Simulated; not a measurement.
# Effective band structure of GdPd3

How much of the parent's band structure survives the superstructure in GdPd3? Spin–orbit coupling is left out of the bands unless a step names it.

Calculated with an electronic-structure code; DFT, LDA+U, plane-wave PAW, default files, scalar-relativistic, in the first sound run; inputs show where later runs differ.

The database entry behind the starting cell differs from later determinations by our own check (about 0.3 % short), so it need not match the best structure at ambient conditions.

### Step 1. The structure

The structure is cubic, space group Pm-3m (No. 221). Conventional cell: a = 4.080 Å, b = 4.080 Å, c = 4.080 Å, α = 90.00°, β = 90.00°, γ = 90.00°. Gd has 12 Pd at 2.88 Å nearest. Nearest to Pd lie 8 Pd at 2.88 Å and 4 Gd at 2.88 Å. Farther neighbours are not listed.

### Step 2. Effective bands

The supercell folds the bands of 4 small cells together. Projecting each state on the small cell's wave vectors undoes that and gives the initial-state part of what angle-resolved photoemission maps, without matrix elements.

Contents of input.yaml:

```yaml
crystal:
  lattice:
    - [4.08, 0.0, 0.0]
    - [0.0, 4.08, 0.0]
    - [0.0, 0.0, 4.08]
  atoms:
    - { symbol: Gd, position: [0.0, 0.0, 0.0], spin: 7.0 }
    - { symbol: Pd, position: [0.5, 0.5, 0.0] }
    - { symbol: Pd, position: [0.5, 0.0, 0.5] }
    - { symbol: Pd, position: [0.0, 0.5, 0.5] }
magnetization:
  spin_polarized: true
kpoints:
  mp_grid: { grid: [8, 8, 8] }
  band_path:
    path:
      - [[0.0, 0.0, 0.0], [0.0, 0.5, 0.0], [0.5, 0.5, 0.0], [0.0, 0.0, 0.0], [0.5, 0.5, 0.5], [0.0, 0.5, 0.0]]
      - [[0.5, 0.5, 0.5], [0.5, 0.5, 0.0]]
    npoints: 8
scf:
  occupations: { method: fermi_dirac, width: 0.05 }
  n_extra_bands: 10
hamiltonian:
  xc: lda
  pseudopotentials: { kind: paw }
  hubbard: [{ species: Gd, l: f, u_eff: 6 }]
output:
  forces: true
  stress: true
  dos:
    projected: true
    de: 0.05
    e_range: [-30, 12]
    nscf_kmesh: { grid: [12, 12, 12] }
  fatbands: true
  eigenstates:
    kpoints:
      - [0.0, 0.0, 0.0]
      - [0.0, 0.08333333, 0.0]
      - [0.0, 0.16666667, 0.0]
      - [0.0, 0.25, 0.0]
      - [0.0, 0.33333333, 0.0]
      - [0.0, 0.41666667, 0.0]
      # [... 44 more points ...]
      - [0.16666667, 0.0, 0.0]
      - [0.08333333, 0.0, 0.0]
    e_range: [-9.0, 4.0]
    unfold: { supercell_matrix: [[-1, 1, 1], [1, -1, 1], [1, 1, -1]] }
  write_density: true
  write_potential: true
  elf: true
  volumetric_format: npy
```

Launch:

```console
$ dft run input.yaml --threads 4 --pin off --max-ram 10240MiB --backend cpu --events-out ev --progress --plain --runs-dir out
```

Numbers of over 12 decimals in the logs are rounded to 6 here.

What it wrote:

```text
Warning: the band count 46 (scf.n_extra_bands) hosts the net moment |M| = 7.0000 μB (N_el = 72) but caps the reachable moment at 2·n_bands − N_el = 20.0000 μB, below the 48 bands that the automatic rule leaves for it — a moment growing past the seed, or the majority channel's smearing tail, pins there with fewer empty majority states than that count leaves; raise or omit scf.n_extra_bands unless the cap is intended
Gd: projections on atomic orbitals take those of the free atom [Kr 4d10] 4f7 5s2 5p6 5d1 6s2, of charge +0.00 (hamiltonian.pseudopotentials.projection_atoms); the dataset's partial waves leave at most 2.5e-4 of an orbital's norm unspanned inside its sphere
Pd: projections on atomic orbitals take those of the free atom [Ar 3d10] 4s2 4p6 4d10, of charge +0.00 (hamiltonian.pseudopotentials.projection_atoms); the dataset's partial waves leave at most 1.0e-5 of an orbital's norm unspanned inside its sphere
scf.n_extra_bands = 10 over 36 filled bands (N_el = 72.0): the run solves 46 bands
Engine: dft, aarch64-unknown-linux-gnu
Pseudopotentials: kind: paw
Pseudopotential: Gd, paw, valence charge 18, recommended cutoff 420 eV (normal), Gd.paw
Pseudopotential: Pd, paw, valence charge 18, recommended cutoff 420 eV (normal), Pd.paw
Functional definition: SPW92
  exchange = slater_x
  correlation = pw_c
Crystal: 4 atoms, lattice volume = 67.917 Å³
Basis set: ecut = 420 eV, 1357 PW (Γ)
Bands: 46, of which v1, the nominal top of the filled ones, is band 36 counted from 1 (35 counted from 0)
Symmetry: 48 space group operations
Space group: Pm-3m (ITA 221), of the structure as read, at distance tolerance 4.1e-5 Å
Magnetic group: BNS 221.92 (UNI 1594), of the structure as read, at distance tolerance 4.1e-5 Å
k-points: 35 of 512
Non-local potential: Gd, projectors of the file, l = 0: 3, l = 1: 2, l = 2: 2, l = 3: 3
Non-local potential: Pd, projectors of the file, l = 0: 2, l = 1: 2, l = 2: 2, l = 3: 1
PAW form: soft (Blöchl's): semilocal exchange-correlation on the pseudo side does not see the compensation charge
PAW frozen core: Gd, regenerated for the run's functional, and the local potential with it (the file was generated under x = pbe(κ = 0.804, μ = 0.219515), c = pbe(β = 0.066725))
PAW frozen core: Pd, regenerated for the run's functional, and the local potential with it (the file was generated under x = pbe(κ = 0.804, μ = 0.219515), c = pbe(β = 0.066725))
PAW one-centre angular grid: Gd, 590 points (default); XC on 64 Gauss nodes
PAW one-centre angular grid: Pd, 590 points (default); XC on 64 Gauss nodes
Initial density: superposition of atomic densities (chi_scale 0.1, normalization cell, long waves kept (reshape's long-wave potential 0.00 eV rms))
Starting moments: Σ|m| = 7 μB on 1 of 4 sites
Initial wavefunctions: pseudopotential atomic-orbital guess
Functional: x = slater, c = lda
SCF iter   1: F=—  HF=-29682.500872 eV  |F-HF|=—  |Δ(HF+E_count)|=         —  Δρ=1.80e-1 (↑1.80e-1 ↓1.76e-1)  dr2=1.40e2  dr2_m=1.18e-1  M=7.206 μB ∫|m|=7.286 μB  β_m=0.30  ethr=3.10e-3  ⟨swp⟩=5.8  Hψ=10918  notcnv=0
Mixer restart at iter 1: flushing history
preconditioner: auto → Kerker (q_TF=auto, 2.755 Å⁻¹)  [metal: Δε(μ)=0.008 eV  Ē_g=8.618 eV  σ=0.050 eV  W_gap=0.04  n_scr=26 (ndim 8)  ℏωp=30.6 eV  f_vac=0.000  D(μ)=3.55/eV (n_scr^D=26)]
spin=Collinear: Kerker preconditioning applied to the charge; magnetization (m = ρ↑ − ρ↓) channel mixes plain (no charge-response kernel on spin).
SCF iter   2: F=—  HF=-29664.697762 eV  |F-HF|=—  |Δ(HF+E_count)|=    1.78e1  Δρ=5.13e-2 (↑4.86e-2 ↓5.13e-2)  dr2=1.01e1  dr2_m=1.18e-1  M=7.053 μB ∫|m|=7.084 μB  β_m=0.35  ethr=3.10e-3  ⟨swp⟩=4.0  Hψ=7814  notcnv=0  defer=12
SCF iter   3: F=—  HF=-29663.279878 eV  |F-HF|=—  |Δ(HF+E_count)|=    1.42e0  Δρ=2.43e-2 (↑1.93e-2 ↓2.43e-2)  dr2=6.76e-1  dr2_m=1.01e-1  M=7.075 μB ∫|m|=7.114 μB  β_m=0.51  ethr=3.10e-3  ⟨swp⟩=2.5  Hψ=6053  notcnv=0  defer=98
SCF iter   4: F=—  HF=-29663.632106 eV  |F-HF|=—  |Δ(HF+E_count)|=   3.52e-1  Δρ=1.26e-2 (↑6.44e-3 ↓1.26e-2)  dr2=1.09e-1  dr2_m=2.68e-2  M=7.042 μB ∫|m|=7.161 μB  β_m=0.66  ethr=9.39e-4  ⟨swp⟩=2.6  Hψ=5783  notcnv=0  defer=98
SCF iter   5: F=—  HF=-29663.824232 eV  |F-HF|=—  |Δ(HF+E_count)|=   1.92e-1  Δρ=2.33e-3 (↑1.95e-3 ↓2.33e-3)  dr2=1.56e-2  dr2_m=1.27e-4  M=7.026 μB ∫|m|=7.206 μB  β_m=0.79  ethr=1.51e-4  ⟨swp⟩=2.7  Hψ=6437  notcnv=0  defer=99
SCF iter   6: F=—  HF=-29663.817685 eV  |F-HF|=—  |Δ(HF+E_count)|=   6.55e-3  Δρ=9.43e-4 (↑5.56e-4 ↓9.43e-4)  dr2=1.92e-3  dr2_m=4.47e-5  M=7.024 μB ∫|m|=7.214 μB  β_m=0.85  ethr=2.17e-5  ⟨swp⟩=2.3  Hψ=5272  notcnv=0  defer=100
SCF iter   7: F=—  HF=-29663.817234 eV  |F-HF|=—  |Δ(HF+E_count)|=   4.51e-4  Δρ=3.37e-4 (↑3.37e-4 ↓2.84e-4)  dr2=2.50e-4  dr2_m=1.72e-6  M=7.023 μB ∫|m|=7.219 μB  β_m=0.93  ethr=2.66e-6  ⟨swp⟩=2.0  Hψ=5120  notcnv=0  defer=100
SCF iter   8: F=—  HF=-29663.817193 eV  |F-HF|=—  |Δ(HF+E_count)|=   4.08e-5  Δρ=1.01e-4 (↑9.83e-5 ↓1.01e-4)  dr2=2.26e-5  dr2_m=4.56e-7  M=7.023 μB ∫|m|=7.219 μB  β_m=0.96  ethr=3.47e-7  ⟨swp⟩=2.0  Hψ=4928  notcnv=0  defer=100
SCF iter   9: F=—  HF=-29663.817186 eV  |F-HF|=—  |Δ(HF+E_count)|=   6.94e-6  Δρ=2.61e-5 (↑2.39e-5 ↓2.61e-5)  dr2=1.44e-6  dr2_m=7.47e-8  M=7.023 μB ∫|m|=7.219 μB  β_m=0.98  ethr=3.14e-8  ⟨swp⟩=2.0  Hψ=4996  notcnv=0  defer=100
SCF iter  10: F=—  HF=-29663.817186 eV  |F-HF|=—  |Δ(HF+E_count)|=   2.72e-7  Δρ=4.03e-6 (↑4.03e-6 ↓3.95e-6)  dr2=3.07e-8  dr2_m=1.21e-9  M=7.023 μB ∫|m|=7.219 μB  β_m=0.99  ethr=2.01e-9  ⟨swp⟩=2.1  Hψ=5290  notcnv=0  defer=100
SCF iter  11: F=-29663.817186 eV  HF=-29663.817186 eV  |F-HF|=3.03e-9  |Δ(HF+E_count)|=   8.46e-9  Δρ=1.70e-6 (↑8.83e-7 ↓1.70e-6)  dr2=5.38e-9  dr2_m=2.93e-10  M=7.023 μB ∫|m|=7.219 μB  ethr=4.26e-11  ⟨swp⟩=11.9  Hψ=21684  notcnv=0
SCF 1 converged in 11 iterations: F = -29663.817186 eV  dr2 = 5.38e-9
  greatest PAW one-centre occupation: 0.998 electrons in one spin orbital (limit 2), on the Gd atom at site 0 (counted from 0), in its partial waves of l = 0
NSCF: frozen V_eff on 50 k-points
NSCF: frozen V_eff on 84 k-points
[...]
SCF converged after 11 iterations
Magnetization: 7.0231 μB (39.5115 up, 32.4885 down)
Absolute magnetization: 7.2187 μB (∫|ρ↑−ρ↓|, with the PAW one-centre terms)
Spin contamination: 0.0416 ħ² per cell (⟨S²⟩ above its minimum at these occupations)
Per-site moments (μB) at R_I (Å): [(7.007360, 1.190061), (-0.029040, 1.190061), (-0.029040, 1.190061), (-0.029040, 1.190061)]
Free energy (F): -29663.817186 eV
Harris-Foulkes:  -29663.817186 eV  (|F-HF|=3.03e-9)
Internal energy: -29663.804209 eV  (E = F + TS)
E sigma→0 (E₀):  -29663.810697 eV
Entropy (-TS):   -0.012977 eV (-3.244 meV/atom)
Fermi energy:    18.451644 eV
--- Per-component energies (eV) ---
  E_band       = -402.643242
  E_kinetic    = 1955.274886
  E_local      = -7189.944311  (includes V_loc(G=0)·N_el)
  E_nonlocal   = 961.187765
  E_hartree    = 2945.253906
  E_xc         = -738.624812
  E_vxc        = -891.995699  (∫ρ·V_xc dr)
  E_hubbard    = 0.140696  (on-site DFT+U / exact-exchange correction)
  E_vhub       = -20.846665  (the Hubbard potential's part of the band-sum identity)
  E_paw        = -17114.823006  (= ΣΔE_a)
  E_vpaw       = -1106.827106  (= ΣTr[D̂ρ^β])
  E_aug_tail   = 0.000537  (compensation charges beyond the density's cutoff)
  E_ewald      = -10485.591104
  E_core_change = 3.321234  (= ΣΔE_core)
  E_smearing   = -0.012977  (= −TS)
  E_closure    = 0.000000  (closes the sum)
  Σ components = -29663.817186   (vs F -29663.817186, Δ=0.00e0)
--- Forces (eV/Å), atoms counted from 1 ---
  atom   1  Gd    -0.00000000     0.00000000     0.00000000
  atom   2  Pd     0.00000000    -0.00000000     0.00000000
  atom   3  Pd     0.00000000    -0.00000000    -0.00000000
  atom   4  Pd     0.00000000    -0.00000000    -0.00000000
  max |Σ_I F_I| component: 5.68e-29 eV/Å
--- Stress (GPa, compression-positive) ---
       -4.740596       0.000000       0.000000
        0.000000      -4.740596       0.000000
        0.000000       0.000000      -4.740596
  P = ⅓ Tr σ = -4.7406 GPa (-47.406 kbar)
--- Band table (eV; the first three rows and the last of 70) ---
  k-point 0 ↑: bands = [... 32 lower, 16.1897, 17.5181, 17.5181, 18.0340, 18.4892, 18.4892, 18.4892, 22.0818, ... 6 higher]
  k-point 1 ↑: bands = [... 32 lower, 16.2608, 17.4266, 17.5350, 17.9352, 18.1881, 18.1881, 18.4895, 20.8828, ... 6 higher]
  k-point 2 ↑: bands = [... 32 lower, 16.4407, 17.1847, 17.5003, 17.5003, 17.5368, 17.6873, 18.4903, 19.3103, ... 6 higher]
  k-point 34 ↓: bands = [... 32 lower, 20.9964, 20.9964, 20.9964, 21.3581, 21.3581, 21.3581, 22.5188, 22.5188, ... 6 higher]
Occupation matrices written to <dir>
```

Run time: 14 s. Hardware: 4 threads of Arm Neoverse V2, shared host; peak memory 0.64 GiB; 55 s of CPU time.

This step gave:

| Property | Result |
| --- | --- |
| free energy | -29663.8172 eV |
| energy at zero smearing | -29663.8107 eV |
| smearing term TS | 0.01298 eV |
| Fermi energy | 18.45 eV |
| magnetization | 7.023 μB |
| absolute magnetization | 7.219 μB |
| site moments | 7.007, -0.02904, -0.02904, -0.02904 μB |
| symmetry operations | 48 |
| pressure | -4.741 GPa |
| zero of energy | Fermi level |
| share of occupied states in no projected shell | 0.0176 of the occupied states in the window |
| DOS at the Fermi level | 1.589 states/eV/cell |

A(k,E), total, spin up over k along the path and E. Zero: Fermi level.

Ten even steps from '_' (0.01 eV⁻¹) to '@' (3.50 eV⁻¹), each cell a mean:
```
__..____..::__..::........______________________________--__
____....::________..........__________..::::----::..__..____
______::....________..::::..____________....--........______
__________________________________________..________________
__________..________________________________________________
____________________________________________________________
________....==--..________________________..::......::::::==
--::::::::==..::::....________..--::..____::..::..______--..
--==------..____--==::::::::++==--==++====____......::--..__
..--++==..________::----++##**::....--****--::----::....____
@@##::..____________--++--::--%%@@@@##==::----------::..____
____--::__________..====++--..__________..::--::::==++..____
______::..______::--------::____________________====----____
____..--**==..--==--..____::____________..__..::..__..--++::
____......==++==..__________..________::------..________--++
____::______..______________::______....__________________..
__::__________________________::__..::______________________
==..__________________________..==--________________________
####********####**************######******####************##
............____..........................____............__
____________________________________________________________
____________________________________________________________
```
Columns: k along the path (Å⁻¹) from 0 to 6.91 (not evenly spaced); rows upwards: E (eV) from -8.73 to 3.44.

A(k,E), total, spin dn over k along the path and E. Zero: Fermi level.

Ten even steps from '0' (0.00 eV⁻¹) to '9' (3.42 eV⁻¹), each cell a mean:
```
111121221100001011012211111122
001210000010110000000153222100
000001000001100000000100000000
000000000000000000000000000000
000001000000000000000000000000
000000000000000000000000000000
000011431000000000000121112224
222224122210100122000312110031
343331003411125434544001111310
135520000244685211367433422200
972100000046424899742233332100
002200000233421000011232245100
001210003333331000000000444400
001464344310021000111112101353
002003541000002000033331000025
011000000000002000200000000000
020000000000000301100000000000
300000000000000032000000000000
000000000000000000000000000000
000000000000000000000000000000
000000000000000000000000000000
000000000000000000000000000000
```
Columns: k along the path (Å⁻¹) from 0 to 6.91 (not evenly spaced); rows upwards: E (eV) from -8.73 to 3.44.

Electronic bands along the path, in eV, zero at the Fermi level; # counts the bands kept:

```csv
point,up #21,up #22,up #23,up #24,down #14,down #15,down #16,down #17
Γ,0.00,0.00,0.00,3.60,-0.02,-0.02,-0.02,3.45
halfway,-0.95,-0.80,0.01,0.82,-1.00,-0.81,-0.02,0.91
X,-1.51,-1.43,-0.80,0.01,-1.51,-1.42,-0.86,-0.02
halfway,-1.48,-1.24,-0.75,-0.69,-1.52,-1.25,-0.72,-0.70
M,-1.72,-1.48,-1.29,-0.98,-1.77,-1.67,-1.31,-0.63
halfway,-1.18,-1.01,-0.47,0.42,-1.22,-1.02,-0.49,0.58
Γ,0.00,0.00,0.00,3.60,-0.02,-0.02,-0.02,3.45
halfway,-1.31,-1.31,-0.24,0.41,-1.38,-1.38,-0.26,0.71
R,-0.32,-0.32,0.85,2.23,-0.34,-0.34,0.71,2.51
halfway,-1.63,-1.40,-0.44,-0.35,-1.59,-1.35,-0.46,-0.20
X,-1.51,-1.43,-0.80,0.01,-1.51,-1.42,-0.86,-0.02
jump to R,-0.32,-0.32,0.85,2.23,-0.34,-0.34,0.71,2.51
halfway,-1.20,-1.05,-0.70,0.34,-1.16,-1.05,-0.72,0.72
M,-1.72,-1.48,-1.29,-0.98,-1.77,-1.67,-1.31,-0.63
```

Of the projections kept (Gd s, Gd d, Gd f, Pd d, not projected), the largest for each band there; the rest of the weight can lie on other orbitals:

```csv
point,up #21,up #22,up #23,up #24,down #14,down #15,down #16,down #17
Γ,Pd d 1.00,Pd d 1.00,Pd d 1.00,Gd d 0.68,Pd d 1.00,Pd d 1.00,Pd d 1.00,not projected 0.52
X,Pd d 0.98,Pd d 0.76,Pd d 1.00,Pd d 1.00,not projected 0.68,Pd d 0.75,Pd d 0.99,Pd d 1.00
M,Pd d 0.99,Pd d 0.99,Pd d 1.00,Gd d 0.68,Pd d 0.98,Pd d 0.98,Pd d 1.00,Gd d 0.64
Γ,Pd d 1.00,Pd d 1.00,Pd d 1.00,Gd d 0.68,Pd d 1.00,Pd d 1.00,Pd d 1.00,not projected 0.52
R,Pd d 1.00,Pd d 1.00,not projected 1.00,not projected 1.00,Pd d 1.00,Pd d 1.00,not projected 0.96,not projected 0.95
X,Pd d 0.98,Pd d 0.76,Pd d 1.00,Pd d 1.00,not projected 0.68,Pd d 0.75,Pd d 0.99,Pd d 1.00
```

Peaks of A(k,E) at the labelled points: for each region the eleven nearest the zero at most, each over 6 % of that point's highest, and the highest may be left out; weight and spread sum the levels within three half widths or 0.3 eV, so near peaks share levels. Peaks of the spectral function, the first 40 of 58 rows:

```csv
point,weight on,E (eV),A (1/eV),weight near the peak,rms spread of levels (eV)
Γ,total,-6.93,6.916,1.752,0.01
Γ,total,-6.35,4.645,1.869,0.08
Γ,total,-6.21,4.54,1.869,0.08
Γ,total,-2.27,18.39,4.792,0.014
Γ,total,-0.97,11.1,2.779,0.003
Γ,total,3.47,1.933,0.691,0.073
X,total,-6.93,6.795,1.749,0.01
X,total,-4.83,4.019,1.271,0.049
X,total,-4.37,8.793,2.58,0.038
X,total,-2.27,1.59,0.403,0.014
X,total,-0.97,1.75,0.407,0.003
X,total,-0.45,2.886,0.667,0.01
X,total,-0.01,7.865,2,0.011
X,total,3.47,4.207,1.436,0.072
U,total,-2.61,1.085,0.247,0.022
U,total,-1.95,1.384,0.324,0.028
U,total,-1.41,7.516,1.95,0.032
U,total,-1.01,3.001,0.684,0.041
U,total,-0.47,3.343,0.835,0.013
U,total,0.43,0.453,0.17,0.084
U,total,0.59,0.468,0.17,0.084
U,total,2.09,0.617,0.232,0.088
U,total,2.25,0.583,0.232,0.088
U,total,2.71,1.089,0.245,0
U,total,3.19,2.356,0.643,0.03
K,total,-2.61,1.085,0.247,0.022
K,total,-1.95,1.384,0.324,0.028
K,total,-1.41,7.516,1.95,0.032
K,total,-1.01,3.001,0.684,0.041
K,total,-0.47,3.343,0.835,0.013
K,total,0.43,0.453,0.17,0.084
K,total,0.59,0.468,0.17,0.084
K,total,2.09,0.617,0.232,0.088
K,total,2.25,0.583,0.232,0.088
K,total,2.71,1.089,0.245,0
K,total,3.19,2.356,0.643,0.03
L,total,-4.21,1.606,0.5,0.055
L,total,-2.79,6.047,1.5,0.007
L,total,-2.13,6.476,2.5,0.089
L,total,-1.99,4.854,2.5,0.089
```

The DOS has structure finer than the step of the table below, so its rows give means over 1 eV, whole bins alone (the curve runs from -23.3 to 4.67 eV). Peaks (eV: height): total -21.7: 18.9, -6.9: 49.0, -2.0: 17.2, 4.1: 42.4; Pd 4d -3.6: 8.57, -3.0: 8.03, -2.0: 15.8, -0.4: 4.69; Gd 4f -6.9: 48.7, 4.1: 40.5; Gd 5d -3.9: 1.29, -2.0: 0.913, 2.4: 2.74, 2.9: 3.35; Gd 6s -4.3: 0.470, -3.8: 0.454, -2.4: 0.132, -0.4: 0.366.

* holds the states left over by the projection beside any projected weight of its own, shared among the starred shells. The DOS by E, zero at the Fermi level; means over each step; 7 of 9 lines; values in states/eV/cell:

```csv
E (eV),total,Pd 4d,Gd 4f,Gd 5d,Gd 6s,Pd 5p*,Gd 6p*
-22,3.00,0.0383,0,0.00679,0.00509,0.00114,0
-21,0,0,0,0,0,0,0
-20,2.65,0.0450,0,0.00865,0.00722,0.00105,0
-19,0.347,0.00656,0,5.5e-4,1.3e-4,1.3e-4,0
-18,0,0,0,0,0,0,0
-17,0,0,0,0,0,0,0
-16,0,0,0,0,0,0,0
-15,0,0,0,0,0,0,0
-14,0,0,0,0,0,0,0
-13,0,0,0,0,0,0,0
-12,0,0,0,0,0,0,0
-11,0,0,0,0,0,0,0
-10,0,0,0,0,0,0,0
-9,0,0,0,0,0,0,0
-8,0,0,0,0,0,0,0
-7,7.00,0.0437,6.95,0.00174,4.7e-4,0.00244,8.3e-4
-6,0.127,0.00338,0,0.00165,0.107,0.00355,0.00160
-5,0.733,0.248,9.2e-4,0.0947,0.320,0.0298,0.0124
-4,7.61,6.00,0.0242,0.926,0.388,0.143,0.0666
-3,6.83,6.18,0.0233,0.402,0.0768,0.0788,0.0586
-2,10.4,9.29,0.0334,0.615,0.0976,0.195,0.105
-1,5.38,4.76,0.0160,0.321,0.104,0.135,0.0483
0,2.45,1.59,0.00556,0.409,0.258,0.139,0.0457
1,0.373,0.0436,0.00375,0.139,0.0746,0.0827,0.0285
2,2.42,0.425,0.0108,0.968,0.0460,0.726,0.243
3,4.20,0.724,0.108,2.60,0.0398,0.535,0.178
4,7.85,0.191,6.60,0.815,0.0230,0.167,0.0552
```

(Continued in part 2 of 2.)

[Logs are printed without paths, hosts, clocks, repeated set-up lines and the standing remarks that a program may print on its own settings, such as how far it seeks lower states.]

[Hosts, paths, dates, database ids (printed as entryN), source tags and the programs' standing remarks are cut or masked in the printed files.]

[Maps of the electrostatic potential energy from the program leave out the sawtooth potential of an applied field or a dipole correction, so their vacuum need not be flat; work functions include it.]
